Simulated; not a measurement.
# Be_Al (0) in a 64-atom cell of AlP (F-43m), part 3 of 3

How does the lattice of AlP (F-43m) respond to Be_Al at charge 0, and which states lie at the filling edge? The model is a cell of 64 host atoms with 1 Al taken out and 1 Be put in.

Plane-wave PAW DFT, PBE; relaxation and single points of a defect supercell.

So far: The starting structure; Geometry, PBE; Single point on the relaxed structure.

## 4. One more run at this charge

Level of this step: plane-wave DFT, PBE; single point of a neutral defect supercell on the structure relaxed with PBE, settings changed.

A result that moves with a numerical setting isn't converged in it, so settings are changed against the first run's last step.

File q0_M1.try0/input.yaml:

```yaml
crystal:
  lattice:
    - [11.01411828, 0.0, 0.0]
    - [0.0, 0.0, -11.01411828]
    - [0.0, 11.01411828, 0.0]
  atoms:
    - { symbol: Al, position: [0.00016046, 0.00085981, -0.00035204] }
    - { symbol: Al, position: [0.00034197, 0.25135128, 0.25013202] }
[... 5 atom lines left out ...]
    - { symbol: P, position: [0.38230374, 0.38300558, 0.38179503] }
[... 3 atom lines left out ...]
    - { symbol: Al, position: [0.25385614, 0.25456336, 0.49825219] }
[... 6 atom lines left out ...]
    - { symbol: Al, position: [0.25386025, 0.49946853, 0.25334376] }
[... 7 atom lines left out ...]
    - { symbol: Al, position: [0.25376886, 0.50275574, 0.7462753] }
[... 3 atom lines left out ...]
    - { symbol: P, position: [0.38210719, 0.61758247, 0.61637281] }
[... 2 atom lines left out ...]
    - { symbol: Al, position: [0.49876676, 0.25456512, 0.25334571] }
[... 7 atom lines left out ...]
    - { symbol: Al, position: [0.50206356, 0.25448131, 0.74627125] }
[... 1 atom line left out ...]
    - { symbol: Al, position: [0.74679423, 0.25448339, 0.50154304] }
[... 1 atom line left out ...]
    - { symbol: P, position: [0.6168825, 0.38281996, 0.6163646] }
[... 6 atom lines left out ...]
    - { symbol: P, position: [0.61689258, 0.61758361, 0.38159863] }
[... 3 atom lines left out ...]
    - { symbol: Be, position: [0.50137134, 0.50203947, 0.500837] }
[... 1 atom line left out ...]
    - { symbol: Al, position: [0.74657696, 0.49886808, 0.74605041] }
[... 4 atom lines left out ...]
    - { symbol: P, position: [0.87465631, 0.8753513, 0.87414203] }
  host:
    repeats: [2, 2, 2]
    atoms:
      - { symbol: Al, position: [0.0, 0.0, 0.0] }
      - { symbol: Al, position: [0.0, 0.5, 0.5] }
      # ... 6 more atoms of the perfect host
basis:
  ecutwfc: "300 eV"
  xc_grid: 2
hamiltonian:
  xc: pbe
kpoints:
  mp_grid: { grid: [1, 1, 1] }
magnetization:
  spin_polarized: true
  initial_magnetization: 1
  spin_locking: { lock_magnetization: hard }
scf:
  occupations: { method: fermi_dirac, width: 0.01 }
  max_iter: 60
output:
  forces: true
  eigenvalues: true
  charged_corrections:
    epsilon: 8.12
    static_epsilon: 10.38
    defect_position: [0.5, 0.5, 0.5]
```

Started as:

```
> dft run input.yaml --threads 4 --pin off --max-ram 9420MiB --backend cpu --events-out ev --progress --plain --runs-dir out
```

Numbers of over 12 decimals in the logs are rounded to 6 here.

Output:

```text
[...]
Warning: basis.ecutwfc = 300 eV is below the records' recommended 420 eV, and the density's cutoff is lower with it unless basis.ecutrho_ratio is high enough to keep the records' density cutoff: compare with a run at a higher cutoff
[...]
Crystal: 64 atoms, lattice volume = 1336.132 Å³
Basis set: ecut = 300 eV, 15659 PW (Γ), exchange–correlation on 128×128×128 points (8 copies of the dense FFT grid, shifted against one another)
Bands: 192, of which v1, the nominal top of the filled ones, is band 128 counted from 1 (127 counted from 0)
Symmetry: 2 space group operations
[...]
k-points: 1
[...]
Starting moments: Σ|m| = 1 μB on 64 of 64 sites
[...]
SCF iter   1: F=—  HF=-40981.575152 eV  |F-HF|=—  |Δ(HF+E_count)|=         —  Δρ=2.36e-2 (↑2.36e-2 ↓2.30e-2)  dr2=4.20e1  dr2_m=4.15e-3  M=1.000 μB ∫|m|=1.001 μB  β_m=0.30  ethr=3.10e-3  ⟨swp⟩=8.0  Hψ=1948  notcnv=0  defer=30
[...]
SCF iter   9: F=-40970.384729 eV  HF=-40970.384729 eV  |F-HF|=5.37e-8  |Δ(HF+E_count)|=   4.52e-7  Δρ=7.54e-7 (↑7.54e-7 ↓7.43e-7)  dr2=6.36e-8  dr2_m=6.79e-11  M=1.000 μB ∫|m|=1.072 μB  ethr=3.92e-11  ⟨swp⟩=84.0  Hψ=4236  notcnv=0
SCF 1 converged in 9 iterations: F = -40970.384729 eV  dr2 = 6.36e-8
[...]
SCF converged after 9 iterations
[...]
Magnetization: 1.0000 μB (128.0000 up, 127.0000 down)
Absolute magnetization: 1.0751 μB (∫|ρ↑−ρ↓|, with the PAW one-centre terms)
[...]
Per-site moments (μB) at R_I (Å): [(0.0013731, 0.983083), (0.00115421, 0.982460), (0.00115401, 0.982422), [... 61 left out ...]
Free energy (F): -40970.384729 eV
[...]
Internal energy: -40970.377689 eV  (E = F + TS)
E sigma→0 (E₀):  -40970.381209 eV
Entropy (-TS):   -0.007040 eV (-0.110 meV/atom)
Fermi energy:    4.846712 (↑ 5.609024, ↓ 4.844311) eV
[...]
--- Forces (eV/Å), atoms counted from 1 ---
  atom   1  Al     0.00015118    -0.00011008     0.00011008
  atom   2  Al    -0.00062492     0.00116553    -0.00116553
  [... 5 atoms left out ...]
  atom   8  P     -0.00003712     0.00002579    -0.00002579
  [... 3 atoms left out ...]
  atom  12  Al     0.00263540     0.00081482    -0.00281060
  [... 14 atoms left out ...]
  atom  27  Al     0.00308229    -0.00292586    -0.00092194
  [... 3 atoms left out ...]
  atom  31  P      0.00015530    -0.00099969     0.00099969
  [... 2 atoms left out ...]
  atom  34  Al     0.00101887     0.00245679    -0.00245679
  [... 7 atoms left out ...]
  atom  42  Al     0.00057917    -0.00248077    -0.00275126
  [... 1 atom left out ...]
  atom  44  Al    -0.00292883     0.00123805    -0.00221228
  [... 1 atom left out ...]
  atom  46  P     -0.00066238    -0.00029489     0.00067138
  [... 6 atoms left out ...]
  atom  53  P     -0.00066238    -0.00067138     0.00029489
  [... 3 atoms left out ...]
  atom  57  Be    -0.00084097     0.00103010    -0.00103010
  [... 7 atoms left out ...]
  max |Σ_I F_I| component: 1.37e-6 eV/Å
--- Band table (eV) ---
[...]
```

The job ended after 14 s (4 threads of Arm Neoverse V2, shared host; peak memory 1.2 GiB; 53 s of CPU time).

The run converged with other settings, drawn as a test and not checked for convergence; the results below rest on the first set.

What was changed: basis.ecutwfc = "300 eV" (was 420).

Its energy stands 2.320 eV above that of the sound run.

## 5. Results

```json
{
  "charge": "0",
  "total moment": "1.00 μB, locked in the input",
  "energy gained in the first finished relaxation of this state as set up": "1.05 eV, from the randomly displaced start",
  "largest displacement from the ideal sites": "0.15 Å",
  "neighbours of Be57": "P 2.23, P 2.23, P 2.23, P 2.27, Al 3.82, Al 3.82, Al 3.82, Al 3.84, Al 3.84, Al 3.84, Al 3.84, Al 3.84, Al 3.84, Al 3.85 Å",
  "move of Be57 off its site": "0.03 Å",
  "states at the filling edge": "filled in part"
}
```

What this shows: At charge 0 the cell relaxes by 1.05 eV from its start (a figure that depends in part on that start) in its first finished relaxation; after the last one (PBE) atoms stand up to 0.15 Å from the ideal sites. place-levels (PBE) holds charge 0 at 1 μB. The energy fell by 1.051 eV from the randomly displaced start; against the sites as typed, P46 ends farthest off, by 0.15 Å, once the mean shift is taken out. Under PBE at a 2×2×2 shifted mesh, some levels at the filling edge are filled in part, under a smearing of 0.01 eV. Under PBE the spin or a carrier reads as spread out; as far as it is, those hyperfine couplings shrink as the cell grows and aren't those of a centre alone. What this leaves open: PBE makes the gap too small and tends to spread out bound carriers.

[Logs are printed without paths, hosts, clocks, repeated set-up lines and the standing remarks that a program may print on its own settings, such as how far it seeks lower states.]

[Hosts, paths, dates, database ids (printed as entryN), source tags and the programs' standing remarks are cut or masked in the printed files.]

[A defect's name tells the site on which it was built; relaxed atoms can leave that site.]

[For some hosts the program warned that the k-mesh of the response run may be too coarse for force constants and the static dielectric constant; such warnings are not shown here.]
